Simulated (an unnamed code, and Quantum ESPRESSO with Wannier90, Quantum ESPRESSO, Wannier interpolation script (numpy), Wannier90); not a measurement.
## Do two codes agree on the Hall response of Sb?

Aim: run one cell of Sb through two programs and see how far the Hall conductivities agree.

Main program and level: unnamed code, and Quantum ESPRESSO with Wannier90; PBE, plane waves, spinors with spin–orbit coupling; Wannier interpolation.

## 1. The starting structure

The structure is trigonal, space group R-3m (No. 166). Conventional cell: a = 4.308 Å, b = 4.308 Å, c = 11.274 Å, α = 90.00°, β = 90.00°, γ = 120.00°. Sb has 3 Sb at 2.91 Å nearest.

The cell is taken from the Crystallography Open Database. 

## 2. Self-consistent run, the unnamed code

Without spin–orbit coupling the spin Hall conductivity of a non-magnetic crystal vanishes, so the run uses two-component states. It also sets the energy scale for the windows of the Wannier step. A path through the zone is solved too, as a test for the model.

File input.yaml:

```yaml
crystal:
  lattice:
    - [2.1542, 1.2437279499, 3.758]
    - [-2.1542, 1.2437279499, 3.758]
    - [0.0, -2.4874558998, 3.758]
  atoms:
    - { symbol: Sb, position: [0.23349, 0.23349, 0.23349] }
    - { symbol: Sb, position: [0.76651, 0.76651, 0.76651] }
kpoints:
  mp_grid: { grid: [6, 6, 6] }
  band_path:
    path:
      - [0.0, 0.0, 0.0]
      - [0.5, 0.5, 0.5]
      - [0.7603126357, 0.2396873643, 0.5]
      - [0.5, -0.2396873643, 0.2396873643]
      - [0.5, 0.0, 0.0]
      - [0.0, 0.0, 0.0]
    npoints: 15
scf:
  occupations: { method: fermi_dirac, width: 0.05 }
  n_extra_bands: 8
  max_iter: 120
hamiltonian:
  xc: pbe
magnetization:
  noncollinear: true
  spin_orbit: true
output:
  write_bands: true
  eigenvalues: true
checkpoint:
  write: ck
```

Launch:

```
dft run input.yaml --threads 2 --pin off --max-ram 6144MiB --backend cpu --events-out ev --progress --plain --runs-dir out
```

Numbers of over 12 decimals in the logs are rounded to 6 here.

The program printed:

```text
scf.n_extra_bands = 8 over 30 filled bands (N_el = 30.0): the run solves 38 bands
Engine: dft, aarch64-unknown-linux-gnu
Pseudopotentials: kind: paw_fr
Pseudopotential: Sb, paw_fr, valence charge 15, recommended cutoff 420 eV (normal), Sb.paw#standard-fr
Functional definition: PBE
  parameter kappa = 0.804
  parameter beta = 0.066725
  exchange = pbe_x(kappa = kappa, mu = beta*pi^2/3)
[...]
k-point 0: bands = [... 26 lower, 8.3690, 8.3690, 8.5456, 8.5456, 11.9421, 11.9421, 12.7134, 12.7134, ... 4 higher]
  k-point 1: bands = [... 26 lower, 8.3650, 8.3650, 8.8119, 8.8119, 11.5541, 11.5541, 12.1879, 12.1879, ... 4 higher]
  k-point 2: bands = [... 26 lower, 8.2652, 8.2652, 9.2902, 9.2902, 10.5613, 10.5613, 10.9862, 10.9862, ... 4 higher]
  k-point 31: bands = [... 26 lower, 9.0131, 9.0131, 9.5289, 9.5289, 10.1002, 10.1002, 10.4156, 10.4156, ... 4 higher]
[key lines of the parts left out:]
SCF converged after 8 iterations
Magnetization: |M| = 0.0000 μB,  M = (+0.0000, +0.0000, +0.0000) μB
Free energy (F): -12973.798040 eV
Fermi energy:    10.120725 eV
```

It took 13 s on 2 threads of Arm Neoverse V2, shared host; peak memory 0.46 GiB; 26 s of CPU time.

Numbers from this step:

| Property | Result |
| --- | --- |
| Fermi energy | 10.12 eV |

The run, held to time reversal, converged; its Fermi energy lies at 10.12 eV on this program's zero.

## 3. The Wannier set

The dense sums are done on a tight-binding model made from this coarse mesh. The frozen window covers the Fermi energy, where the model has to be best; the outer window reaches high to give the trial orbitals states to project on.

Trial orbitals: Sb 5s and Sb 5p (16 spinor functions). The windows are counted from the Fermi energy of the run before: outer to 10.6 eV above it, frozen to 0.1 eV.

input.yaml, the sections that differ from step 2:

```yaml
kpoints:
  mp_grid: { grid: [6, 6, 6] }
checkpoint:
  read: ck
output:
  wannier:
    kmesh: [4, 4, 4]
    projections: [{ species: Sb, l: s, shell: 5 }, { species: Sb, l: p, shell: 5 }]
    seedname: w
    disentanglement: { window: [-2.77, 20.75], frozen_window: [-2.77, 10.26] }
# crystal, scf, hamiltonian, magnetization: as in step 2
```

The program printed:

```text
[...]
Crystal: 2 atoms, lattice volume = 60.411 Å³
Basis set: ecut = 420 eV, 1195 PW (Γ)
Bands: 38, of which v1, the nominal top of the filled ones, is band 30 counted from 1 (29 counted from 0)
Symmetry: 12 space group operations + 12 with time reversal
[...]
k-points: 32 of 216
Projection manifold: j_resolved (fully-relativistic pseudo-atomic orbitals)
[...]
k-point 0: bands = [... 26 lower, 8.3690, 8.3690, 8.5456, 8.5456, 11.9420, 11.9420, 12.7134, 12.7134, ... 4 higher]
  k-point 1: bands = [... 26 lower, 8.3650, 8.3650, 8.8118, 8.8118, 11.5541, 11.5541, 12.1879, 12.1879, ... 4 higher]
  k-point 2: bands = [... 26 lower, 8.2652, 8.2652, 9.2902, 9.2902, 10.5613, 10.5613, 10.9862, 10.9862, ... 4 higher]
  k-point 31: bands = [... 26 lower, 9.0131, 9.0131, 9.5289, 9.5289, 10.1002, 10.1002, 10.4156, 10.4156, ... 4 higher]
[key lines of the parts left out:]
SCF converged after 3 iterations
Magnetization: |M| = 0.0000 μB,  M = (+0.0000, +0.0000, +0.0000) μB
Free energy (F): -12973.798040 eV
Fermi energy:    10.120716 eV
```

Run time: 22 s. Hardware: 2 threads; peak memory 0.51 GiB; 42 s of CPU time.

The run warns that some states missed the solver's threshold; the test on the path below shows whether that reached the model.

The run wrote the overlaps, projections and energies for the next step.

## 4. Sums over the zone

The spin Berry curvature peaks sharply where spin–orbit coupling splits states near the Fermi energy, so the sum is repeated on finer meshes, and a temperature smooths the occupation step.

A script picks the subspace from the projections, lowers the spread by a short descent, and takes spin and orbital operators from the orthonormalised projections. Pairs of states closer than 0.02 eV are damped in the spin and orbital sums (the key broadening serves the optics alone). Meshes are rounded to multiples of the Wannier mesh, and the results are averaged over the point group, which imposes its zeros and equalities. The tops of the windows are set anew from the energies on the Wannier mesh. 

File berry.in:

```
seed = w
model = projections
fermi_energy = 10.12072
temperature = 300
threads = 2
electrons = 10
meshes = 28 28 28  60 60 60  88 88 88
reduce_mesh = true
outer_window = -2.77 17.81
frozen_window = -2.77 10.51
subspace_iterations = 15
spread_steps = 150
start = atomic
broadening = 0.2
bands_file = bands.tsv
path = 0 0 0  0.5 0.5 0.5  0.76031264 0.23968736 0.5  0.5 -0.23968736 0.23968736  0.5 0 -0  0 0 0
check_window = 0.39
```

Launch:

```
python berry.py berry.in
```

The program printed:

```text
Wannier interpolation of Berry-phase quantities

 bands 50, functions 16, k-points 64 (4 4 4), neighbours 8
 states in the outer window: 18 to 28; frozen: 10 to 14
 subspace: Omega_I = 25.8415 A^2 after 15 iterations; least singular value of the projections 4.71e-01; spread descent 60 steps; share on the trial orbitals 0.9981
 total spread 32.2704 A^2
   n      centre (A)                     spread (A^2)
   1    0.0000   -0.5359    3.0402     1.8103
   2    0.0000   -0.5359    3.0402     1.8103
   3    0.0000    0.5359    8.2338     1.8103
   4    0.0000    0.5359    8.2338     1.8103
   5    0.0000   -0.0597    1.9474     1.8284
   6    0.0000   -0.0597    1.9474     1.8284
[...]
sums are averaged over 24 operations of the point group (12 with time reversal)
 Fermi level of the model for 10 electrons at 300 K: 10.0729 eV (-48 meV from the typed one)

 bands on the path within 0.39 eV of the Fermi level: miss against the run's own, r.m.s. 21.8 meV, largest 55 meV (174 levels)
 model ready after 5 s

 anomalous Hall conductivity at the Fermi level (S/cm)
   mesh            T = 0: yz          zx          xy    |  T: yz          zx          xy       seconds   points summed
   28   28   28          0.0         0.0         0.0  |         0.0         0.0         0.0       4.5     21952
   60   60   60          0.0         0.0         0.0  |         0.0         0.0         0.0       4.5     22016
   88   88   88          0.0         0.0         0.0  |         0.0         0.0         0.0      13.5     65536
 mesh 28 28 28: spin Hall z:xy x:yz y:zx     886.0     516.9     519.4; orbital    -575.3    -749.8     -15.3; Nernst   0.000   0.000   0.000
 mesh 60 60 60: spin Hall z:xy x:yz y:zx     905.7     528.9     531.8; orbital    -577.6    -725.6     -17.4; Nernst   0.000   0.000   0.000
 mesh 88 88 88: spin Hall z:xy x:yz y:zx     907.3     536.6     540.0; orbital    -578.5    -719.8     -19.1; Nernst   0.000   0.000   0.000
 largest part removed by the averaging on the shifted mesh 28 28 28 (noise of model and mesh): ahc 0, shc 15, ohc 26

 at the Fermi level, T = 300 K: states below 10.000, density of states 0.131 /eV a cell
[...]
plasma energies xx yy zz (eV):    1.392    1.392    1.733
[...]
spin Hall conductivity ((hbar/e) S/cm); rows current, columns field
   x       -13.7        0.0        0.0
             0.0       13.7      536.6
             0.0     -540.0        0.0
   y         0.0       13.7     -536.6
            13.7        0.0        0.0
           540.0        0.0        0.0
   z         0.0      907.3        0.0
          -907.3        0.0        0.0
             0.0        0.0        0.0
 orbital (atom-centred) Hall conductivity ((hbar/e) S/cm); rows current, columns field
   x       275.0        0.0        0.0
             0.0     -275.0     -719.8
             0.0       19.1        0.0
   y         0.0     -275.0      719.8
          -275.0        0.0        0.0
           -19.1        0.0        0.0
   z         0.0     -578.5        0.0
           578.5        0.0        0.0
             0.0        0.0        0.0
[...]
done after 27 s
```

It took 28 s on 2 threads; peak memory 0.15 GiB.

Counting electrons on the dense mesh moves the Fermi energy by -48 meV from the typed one; the mesh and smearing of the self-consistent run and the miss of the model all enter. All sums of the script use the moved value.

The model follows the run's bands within 0.39 eV of the Fermi energy to 22 meV r.m.s. and 55 meV at worst, inside the 50 and 400 meV that were set as limits.

On the meshes from coarse to fine the spin Hall component z:xy at 300 K reads 886, 906 and 907 (hbar/e) S/cm. The last step changes it by under 1 %, so at the Fermi energy the sum has settled for this model.

T = 300 K, mesh [88, 88, 88]; the frozen window ends at +0.4 eV, and values beyond are untested. The spin Hall conductivity by shift of the Fermi energy, zero at the neutral filling; values in (hbar/e) S/cm:

```csv
shift of the Fermi energy (eV),z:xy,x:yz,y:zx
-1.50,354,-101,-106
-1.40,268,-61.5,-48.7
-1.35,236,-38.4,-19.1
-1.25,178,13.4,40.5
-1.20,153,46.3,72.6
-1.10,150,101,110
-1.00,154,122,134
-0.95,154,130,144
-0.85,156,140,157
-0.75,162,151,167
-0.70,168,158,173
-0.60,185,173,188
-0.55,200,183,196
-0.45,250,206,216
-0.35,342,230,234
-0.30,423,238,239
-0.20,626,279,276
-0.10,779,392,392
-0.05,847,467,469
0.00,907,537,540
0.05,948,590,590
0.10,942,627,618
0.20,720,613,559
0.30,437,531,459
0.35,307,480,409
0.45,133,407,345
0.55,144,444,380
0.60,174,452,397
0.70,186,408,381
0.75,172,369,354
0.85,135,288,288
0.95,103,225,233
1.00,87.9,200,210
1.10,61.1,158,169
1.20,38.1,124,135
1.25,27.2,111,121
1.35,8.2,88.5,94.2
1.40,-0.6,79.2,82.6
1.50,-17.6,63,60.8
```

## 5. The state with spin–orbit coupling, Quantum ESPRESSO

The second program starts from the same cell.

File scf.in:

```
&control
  calculation = 'scf', prefix = 'w', outdir = './tmp', pseudo_dir = './pseudo'
/
&system
  ibrav = 0, nat = 2, ntyp = 1
  ecutwfc = 68
  occupations = 'smearing', smearing = 'fd', degauss = 0.003675
  nbnd = 39
  noncolin = .true., lspinorb = .true.
/
&electrons
  conv_thr = 1e-09, mixing_beta = 0.4, mixing_mode = 'plain', electron_maxstep = 100
/
CELL_PARAMETERS angstrom
 2.15420000 1.24372795 3.75800000
 -2.15420000 1.24372795 3.75800000
 0.00000000 -2.48745590 3.75800000
ATOMIC_SPECIES
 Sb 1.0 Sb.upf
ATOMIC_POSITIONS crystal
 Sb 0.23349000 0.23349000 0.23349000
 Sb 0.76651000 0.76651000 0.76651000
K_POINTS automatic
 6 6 6 0 0 0
```

Launch:

```
OMP_NUM_THREADS=1 mpirun -n 2 pw.x -nk 2 -in scf.in > scf.out
```

The program printed:

```text
[excerpt: banner, timings and solver notes left out]
Program PWSCF v.7.5 starts
     bravais-lattice index     =            0
     lattice parameter (alat)  =       8.5164  a.u.
     unit-cell volume          =     407.6768 (a.u.)^3
     number of atoms/cell      =            2
     number of atomic types    =            1
     number of electrons       =        30.00
     number of Kohn-Sham states=           39
[...]
Called by electrons:
     Called by c_bands:
     Called by *egterg:
     Called by h_psi:
     General routines
     Parallel routines
=------------------------------------------------------------------------------=
   JOB DONE.
=------------------------------------------------------------------------------=
=------------------------------------------------------------------------------=
   JOB DONE.
=------------------------------------------------------------------------------=
[key lines of the parts left out:]
!    total energy              =    -363.68938492 Ry
the Fermi energy is    10.5648 ev
convergence has been achieved in   9 iterations
```

Numbers from this step:

```yaml
fermi_energy: 10.56 eV
```

The run, held to time reversal, converged; its Fermi energy lies at 10.56 eV on this program's zero.

## 6. States on the Wannier mesh

This interface needs every point of a uniform mesh, without symmetry, and many empty states for the outer window.

File nscf.in:

```
&control
  calculation = 'nscf', prefix = 'w', outdir = './tmp', pseudo_dir = './pseudo', verbosity = 'low'
/
&system
  ibrav = 0, nat = 2, ntyp = 1
  ecutwfc = 68
  occupations = 'smearing', smearing = 'fd', degauss = 0.003675
  nbnd = 46
  noncolin = .true., lspinorb = .true.
  nosym = .true., noinv = .true.
/
&electrons
  conv_thr = 1e-09, mixing_beta = 0.4, mixing_mode = 'plain', electron_maxstep = 100, diago_full_acc = .true.
/
CELL_PARAMETERS angstrom
 2.15420000 1.24372795 3.75800000
 -2.15420000 1.24372795 3.75800000
 0.00000000 -2.48745590 3.75800000
ATOMIC_SPECIES
 Sb 1.0 Sb.upf
ATOMIC_POSITIONS crystal
 Sb 0.23349000 0.23349000 0.23349000
 Sb 0.76651000 0.76651000 0.76651000
K_POINTS crystal
64
 0.0000000000 0.0000000000 0.0000000000 0.01562500
 0.0000000000 0.0000000000 0.2500000000 0.01562500
 0.0000000000 0.0000000000 0.5000000000 0.01562500
 ... (the rest of the uniform mesh)
```

Launch:

```
OMP_NUM_THREADS=1 mpirun -n 2 pw.x -nk 2 -in nscf.in > nscf.out
```

The program printed:

```text
[excerpt: banner, timings and solver notes left out]
[banner, memory and clock lines left out]
     bravais-lattice index     =            0
     lattice parameter (alat)  =       8.5164  a.u.
     unit-cell volume          =     407.6768 (a.u.)^3
     number of atoms/cell      =            2
     number of atomic types    =            1
     number of electrons       =        30.00
     number of Kohn-Sham states=           46
     kinetic-energy cutoff     =      68.0000  Ry
     charge density cutoff     =     272.0000  Ry
[...]
-18.3336 -18.3336 -18.3177 -18.3177 -18.3138 -18.3138 -18.2208 -18.2208
   -18.2167 -18.2167 -18.2125 -18.2125  -1.6306  -1.6306   3.5011   3.5011
     8.5620   8.5620   9.1330   9.1330   9.7218   9.7218  11.4927  11.4927
    12.0542  12.0542  12.3324  12.3324  15.5767  15.5767  16.6687  16.6687
    16.6694  16.6694  19.9174  19.9174  20.1949  20.1949
     the Fermi energy is    10.2714 ev
     (compare with:    10.5648 eV, computed in scf)
     XML data file, pseudopotentials, collected wavefunctions
```

## 7. Overlaps, projections and spin matrices

Overlaps between neighbouring points give spreads and the position operator; the spin matrices serve the spin current.

File pw2wan.in:

```
&inputpp
  outdir = './tmp', prefix = 'w', seedname = 'w'
  write_mmn = .true., write_amn = .true., write_spn = .true., spn_formatted = .true.
/
```

Launch:

```
OMP_NUM_THREADS=1 mpirun -n 2 pw2wannier90.x -in pw2wan.in > pw2wannier90.out
```

The program printed:

```text
[excerpt: banner, timings and solver notes left out]
[banner, memory and clock lines left out]
     Reading nscf_save data
     ./tmp/w.save/
     IMPORTANT: XC functional enforced from input :
     Exchange-correlation= PBE
                           (   1   4   3   4   0   0   0)
     Any further DFT definition will be discarded
     Please, verify this is what you really want
     Reading collected, re-writing distributed wavefunctions
      Spin CASE ( non-collinear )
  Wannier mode is: standalone
  -----------------
  *** Reading nnkp
  -----------------
[...]
-0.000000    0.000000    0.584106  1  1  1    1.000000
[... cut ...]
  *** Compute  A projections
  Number of local k points =       64
  AMN calculated
  ---------------
  *** Compute  M
  ---------------
  Number of local k points =       64
  MMN calculated
  ------------------
  *** Compute  Spin
  ------------------
  Number of local k points =       64
  SPIN calculated
  *** Orbital terms are not computed
  *** SHC terms are not computed
  ----------------
  *** Write bands
  ----------------
  *** Plot info is not printed
  *** Parity info is not printed
  ------------
  *** Stop pp
  ------------
     Internal routines:
     Internal routines:
```

## 8. Wannier90

The subspace is chosen for smoothness across the zone with the frozen states kept; with no localisation steps the functions are the projections of the trial orbitals on that subspace.

File w.win:

```
num_wann = 16
num_bands = 26
exclude_bands = 1-20
dis_win_max = 17.54
dis_froz_max = 10.96
dis_num_iter = 100
dis_conv_tol = 1e-7
dis_mix_ratio = 0.8
num_iter = 0
conv_tol = 1e-6
conv_window = 4
num_print_cycles = 50
guiding_centres = true
spinors = true
spn_formatted = true
write_u_matrices = true
begin projections
f=0.233490,0.233490,0.233490:s;p
f=0.766510,0.766510,0.766510:s;p
end projections
begin unit_cell_cart
ang
 2.15420000 1.24372795 3.75800000
 -2.15420000 1.24372795 3.75800000
 0.00000000 -2.48745590 3.75800000
end unit_cell_cart
begin atoms_frac
Sb 0.23349000 0.23349000 0.23349000
Sb 0.76651000 0.76651000 0.76651000
end atoms_frac
mp_grid = 4 4 4
begin kpoints
 0.0000000000 0.0000000000 0.0000000000
 0.0000000000 0.0000000000 0.2500000000
 0.0000000000 0.0000000000 0.5000000000
 ... (the rest of the uniform mesh)
end kpoints
```

Launch:

```
OMP_NUM_THREADS=1 mpirun -n 2 wannier90.x w > wannier90.out
```

The program printed:

```text
[excerpt: banners, tables of k-points and intermediate centres left out]
                                    SYSTEM
                                    ------
                              Lattice Vectors (Ang)
                    a_1     2.154200   1.243728   3.758000
                    a_2    -2.154200   1.243728   3.758000
                    a_3     0.000000  -2.487456   3.758000
                   Unit Cell Volume:      60.41148  (Ang^3)
                        Reciprocal-Space Vectors (Ang^-1)
                    b_1     1.458357   0.841983   0.557316
[...]
 All done: wannier90 exiting
```

Numbers from this step:

* gauge-invariant spread: 25.69 Å²
* diagonal spread: 0.04572 Å²
* off-diagonal spread: 11.78 Å²
* total spread: 37.52 Å²

Interpolated by postw90 (geninterp) along a path through the zone, the model misses the run's bands near the Fermi energy by 20 meV r.m.s. (39 meV at most).

[end of part 1 of 2]

[Logs and program files are shortened in this print: banners, set-up blocks, solver, clock and traceback lines can be left out without a mark of their own.]

[Logs are printed without paths, hosts, clocks, repeated set-up lines and the standing remarks that a program may print on its own settings, such as how far it seeks lower states.]

[Hosts, paths, dates, database ids (printed as entryN), source tags and the programs' standing remarks are cut or masked in the printed files.]

[Where a cell is said to come from a database of computed structures, the database is the Materials Project.]

[Lattice constants of own cells that a recipe calls measured were typed without a cited source.]
